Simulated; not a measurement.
**Os (hcp) as a reference phase**

Aim: the relaxed structure and energy per atom of Os (hcp), a reference for formation energies.

Calculated with an electronic-structure code; plane-wave PAW DFT, r2SCAN; relaxation of a reference phase for chemical potentials; PAW set soft_1.

## Step 1: Starting point

It takes space group P6_3/mmc (No. 194, hexagonal). Conventional cell: a = 2.735 Å, b = 2.735 Å, c = 4.319 Å, α = 90.00°, β = 90.00°, γ = 120.00°. Nearest to Os lie 12 Os at 2.68 to 2.74 Å.

## Step 2: Reference phase

Lattice and positions are set free, within the symmetry that the program keeps.

File r2scan/input.yaml:

```yaml
crystal:
  lattice:
    - [2.7352, 0.0, 0.0]
    - [-1.3676, 2.3687526844, 0.0]
    - [0.0, 0.0, 4.319]
  atoms:
    - { symbol: Os, position: [0.3333333333, 0.6666666667, 0.25] }
    - { symbol: Os, position: [0.6666666667, 0.3333333333, 0.75] }
basis:
  ecutwfc: 500
  xc_grid: 2
hamiltonian:
  xc: r2scan
  pseudopotentials: { kind: paw, paw: { folder: soft_1 } }
kpoints:
  mp_grid: { grid: [16, 16, 9] }
scf:
  occupations: { method: fermi_dirac, width: 0.05 }
  max_iter: 150
output:
  forces: true
  stress: true
relax:
  f_tol: 0.01
  max_steps: 60
  cell: {}
checkpoint:
  write: "../r2scan.run"
  compress: false
  write_wavefunctions: false
  write_every: 100000
```

Command:

```bash
$ dft run input.yaml --threads 2 --pin off --max-ram 7536MiB --backend cpu --events-out ev --progress --plain --runs-dir out
```

Numbers of over 12 decimals in the logs are rounded to 6 here.

Log:

```text
[... repeated set-up lines and file paths are left out, and long positions are rounded to six places ...]
Engine: dft, aarch64-unknown-linux-gnu
Pseudopotentials: kind: paw
Pseudopotential: Os, paw, valence charge 16, recommended cutoff 500 eV (meta_gga), soft_1/Os.paw
Functional definition: r2SCAN
  parameter k0 = 0.174
  parameter k1 = 0.065
  parameter a1 = 4.9479
  exchange = r2scan_x(k0 = k0, k1 = k1, a1 = a1)
  correlation = r2scan_c
Crystal: 2 atoms, lattice volume = 27.983 Å³
Basis set: ecut = 500 eV, 687 PW (Γ), exchange–correlation on 40×40×64 points (8 copies of the dense FFT grid, shifted against one another)
Bands: 20, of which v1, the nominal top of the filled ones, is band 16 counted from 1 (15 counted from 0)
Symmetry: 24 space group operations
Space group: P63/mmc (ITA 194), of the structure as read, at distance tolerance 3.0e-5 Å
k-points: 150 of 2304
Non-local potential: Os, projectors of the file, l = 0: 3, l = 1: 2, l = 2: 2, l = 3: 1
PAW form: soft (Blöchl's): semilocal exchange-correlation on the pseudo side does not see the compensation charge
PAW frozen core: Os, regenerated for the run's functional (the file was generated under x = pbe(κ = 0.804, μ = 0.219515), c = pbe(β = 0.066725))
PAW one-centre angular grid: Os, 590 points (default); XC on 160 Gauss nodes
Initial density: superposition of atomic densities (chi_scale 0.1, normalization cell)
Initial wavefunctions: pseudopotential atomic-orbital guess
Functional: x = r2scan, c = r2scan; τ floored in thin density (d = 2e-4 eV/Å³)
iter 1 solved again at ethr=2.02e-3 eV; its pass at ethr=3.10e-3 eV (dr2=6.48e-1 eV) is discarded
SCF iter   1: F=—  HF=-22797.720702 eV  |F-HF|=—  |Δ(HF+E_count)|=         —  Δρ=5.26e-2  dr2=6.46e-1  dr2_τ=5.27e-2  ethr=2.02e-3  ⟨swp⟩=1.0  Hψ=16903  notcnv=0
preconditioner: auto → none  [metal: Δε(μ)=0.005 eV  Ē_g=7.327 eV  σ=0.050 eV  W_gap=0.02  n_scr=8 (ndim 8)  ℏωp=28.1 eV  f_vac=0.000  D(μ)=0.95/eV (n_scr^D=2)  sad-step TF]
SCF iter   2: F=—  HF=-22797.654525 eV  |F-HF|=—  |Δ(HF+E_count)|=   6.62e-2  Δρ=2.89e-2  dr2=1.72e-1  dr2_τ=1.73e-2  ethr=2.02e-3  ⟨swp⟩=2.6  Hψ=5125  notcnv=0
SCF iter   3: F=—  HF=-22797.652963 eV  |F-HF|=—  |Δ(HF+E_count)|=   1.56e-3  Δρ=4.04e-3  dr2=3.65e-3  dr2_τ=5.03e-4  ethr=5.37e-4  ⟨swp⟩=2.3  Hψ=5296  notcnv=0
SCF iter   4: F=—  HF=-22797.653040 eV  |F-HF|=—  |Δ(HF+E_count)|=   7.66e-5  Δρ=4.12e-4  dr2=1.84e-5  dr2_τ=3.21e-6  ethr=1.14e-5  ⟨swp⟩=2.4  Hψ=5049  notcnv=0
SCF iter   5: F=—  HF=-22797.653065 eV  |F-HF|=—  |Δ(HF+E_count)|=   2.50e-5  Δρ=7.57e-5  dr2=8.61e-7  dr2_τ=1.78e-7  ethr=5.75e-8  ⟨swp⟩=2.0  Hψ=4955  notcnv=0
SCF iter   6: F=-22797.653066 eV  HF=-22797.653065 eV  |F-HF|=5.54e-8  |Δ(HF+E_count)|=   6.12e-7  Δρ=1.34e-5  dr2=2.89e-8  dr2_τ=2.54e-9  ethr=3.13e-10  ⟨swp⟩=5.0  Hψ=11910  notcnv=0
SCF 1 converged in 6 iterations: F = -22797.653066 eV  dr2 = 2.89e-8
  greatest PAW one-centre occupation: 1.000 electrons in one spin orbital (limit 2), on the Os atom at site 1 (counted from 0), in its partial waves of l = 0
relax step   1: F+E_penalty+E_count = -22797.65306551 eV  Δ(F+E_penalty+E_count) = +0.000e0 eV  max|allowed force component| = 6.014e-17 eV/Å  Δτ_max = 0.0000 Å  P = +0.821 GPa  Ω = 27.983 Å³  (6 SCF iters, dr2 threshold 1.00e-7 eV, accepted)
[... the SCF cycles and remarks between the steps are left out from here to the last step ...]
relax step   2: F+E_penalty+E_count = -22797.65243295 eV  Δ(F+E_penalty+E_count) = +6.326e-4 eV  max|allowed force component| = 6.939e-17 eV/Å  Δτ_max = 0.0000 Å  P = -1.761 GPa  Ω = 28.156 Å³  energy of the carried Pulay correction = -7.212e-5 eV  (4 SCF iters, dr2 threshold 2.00e-7 eV, rejected (line search))
relax step   3: F+E_penalty+E_count = -22797.65319567 eV  Δ(F+E_penalty+E_count) = -1.302e-4 eV  max|allowed force component| = 1.850e-17 eV/Å  Δτ_max = 0.0000 Å  P = -0.007 GPa  Ω = 28.038 Å³  energy of the carried Pulay correction = -2.290e-5 eV  (7 SCF iters, accepted)
Initial wavefunctions: pseudopotential atomic-orbital guess (no wavefunctions were taken with the density)
iter 1 solved again at ethr=1.82e-8 eV; its pass at ethr=3.10e-3 eV (dr2=5.82e-6 eV) is discarded
SCF iter   1: F=—  HF=-22797.653209 eV  |F-HF|=—  |Δ(HF+E_count)|=         —  Δρ=4.20e-6  dr2=5.78e-10  dr2_τ=6.60e-9  ethr=1.82e-8  ⟨swp⟩=3.9  Hψ=22046  notcnv=0
SCF iter   2: F=—  HF=-22797.653217 eV  |F-HF|=—  |Δ(HF+E_count)|=   8.33e-6  Δρ=2.32e-6  dr2=1.96e-10  dr2_τ=2.10e-10  ethr=1.81e-12  ⟨swp⟩=2.9  Hψ=6384  notcnv=0
SCF iter   3: F=—  HF=-22797.653217 eV  |F-HF|=—  |Δ(HF+E_count)|=  1.56e-10  Δρ=6.15e-7  dr2=2.75e-11  dr2_τ=1.14e-11  ethr=1.00e-12  ⟨swp⟩=2.0  Hψ=4023  notcnv=0
SCF iter   4: F=-22797.653217 eV  HF=-22797.653217 eV  |F-HF|=4.00e-11  |Δ(HF+E_count)|=  3.27e-11  Δρ=1.30e-7  dr2=3.40e-12  dr2_τ=1.51e-12  ethr=1.00e-12  ⟨swp⟩=5.1  Hψ=12119  notcnv=0
SCF 4 converged in 4 iterations: F = -22797.653217 eV  dr2 = 3.40e-12
relax step   4: F+E_penalty+E_count = -22797.65321726 eV  Δ(F+E_penalty+E_count) = -2.159e-5 eV  max|allowed force component| = 2.776e-17 eV/Å  Δτ_max = 0.0000 Å  P = -0.007 GPa  Ω = 28.038 Å³  stress off target by 1.01e-2 GPa  SCF on the basis re-selected at this cell (its energy is not comparable with the rows above)  (4 SCF iters)
basis re-selected at this cell: Δ(F+E_penalty+E_count) = -2.159e-5 eV, ΔP = -0.000 GPa vs the last step (what re-selecting the basis moved, of the pressure what is left beyond the Pulay correction that the steps carried, after the strain that the cell walked [...]
SCF converged after 4 iterations
Free energy (F): -22797.653217 eV
Harris-Foulkes:  -22797.653217 eV  (|F-HF|=4.00e-11)
Internal energy: -22797.645117 eV  (E = F + TS)
E sigma→0 (E₀):  -22797.649167 eV
Entropy (-TS):   -0.008101 eV (-4.050 meV/atom)
Fermi energy:    25.755754 eV
--- Per-component energies (eV) ---
  E_band       = -166.219976
  E_kinetic    = 985.450664
  E_local      = -1830.355936  (includes V_loc(G=0)·N_el)
  E_nonlocal   = 394.389719
  E_hartree    = 657.270902
  E_xc         = -438.725997
  E_vxc        = -537.128291  (∫ρ·V_xc dr)
  E_paw        = -18150.201259  (= ΣΔE_a)
  E_vpaw       = -524.275414  (= ΣTr[D̂ρ^β])
  E_aug_tail   = 0.000504  (compensation charges beyond the density's cutoff)
  E_vtau       = 31.156897  (kinetic-family band-sum trace: ∫τ·v_τ [+ j·A + Jᵃ·Aᵃ] dr)
  E_ewald      = -4414.703384
  E_core_change = -0.770329  (= ΣΔE_core)
  E_smearing   = -0.008101  (= −TS)
  E_closure    = 0.000000  (closes the sum)
  Σ components = -22797.653217   (vs F -22797.653217, Δ=0.00e0)
--- Forces (eV/Å), atoms counted from 1 ---
  atom   1  Os    -0.00000000     0.00000000     0.00000000
  atom   2  Os     0.00000000    -0.00000000     0.00000000
  max |Σ_I F_I| component: 1.85e-17 eV/Å
--- Stress (GPa, compression-positive) ---
       -0.010130       0.000000       0.000000
       -0.000000      -0.010130       0.000000
        0.000000       0.000000      -0.001880
  P = ⅓ Tr σ = -0.0074 GPa (-0.074 kbar)
--- Relaxed structure (3 steps of the walk, 2 accepted, 1 SCFs on fresh bases) ---
  F+E_penalty+E_count = -22797.65321726 eV   max|allowed force component| = 2.776e-17 eV/Å   (the final SCF, on the basis selected at the relaxed cell)
  cell:  # Å, volume = 28.0376 Å³
    - [2.737599, 0.0, 0.0]
    - [-1.368800, 2.370830, 0.0]
    - [0.0, 0.0, 4.319876]
  atoms:
    - { symbol: Os, position: [0.333333, 0.666667, 0.250000] }
    - { symbol: Os, position: [0.666667, 0.333333, 0.75] }
```

Run time: 21 s. Hardware: 2 threads of Arm Neoverse V2, shared host; peak memory 0.37 GiB.

Little changed from the start: no atom moved by 0.005 Å and no cell edge by 0.1 %.

Numbers from this step:

| Property | Result |
| --- | --- |
| energy per atom on the program's zero | -11398.8246 eV |

## Step 3: Summary of results

```yaml
volume_per_atom_start_and_end: 13.99 and 14.02 Å³
cell_vectors_at_the_end_lengths: 2.738, 2.738, 4.320 Å
```

What this shows: The energy per atom is on the program's own zero and has a meaning only in differences between runs alike.

[Logs are printed without paths, hosts, clocks, repeated set-up lines and the standing remarks that a program may print on its own settings, such as how far it seeks lower states.]

[Elemental Th, Pa, Ac and Ra were run at their measured lattice, without relaxation.]

[Hosts, paths, dates, database ids (printed as entryN), source tags and the programs' standing remarks are cut or masked in the printed files.]
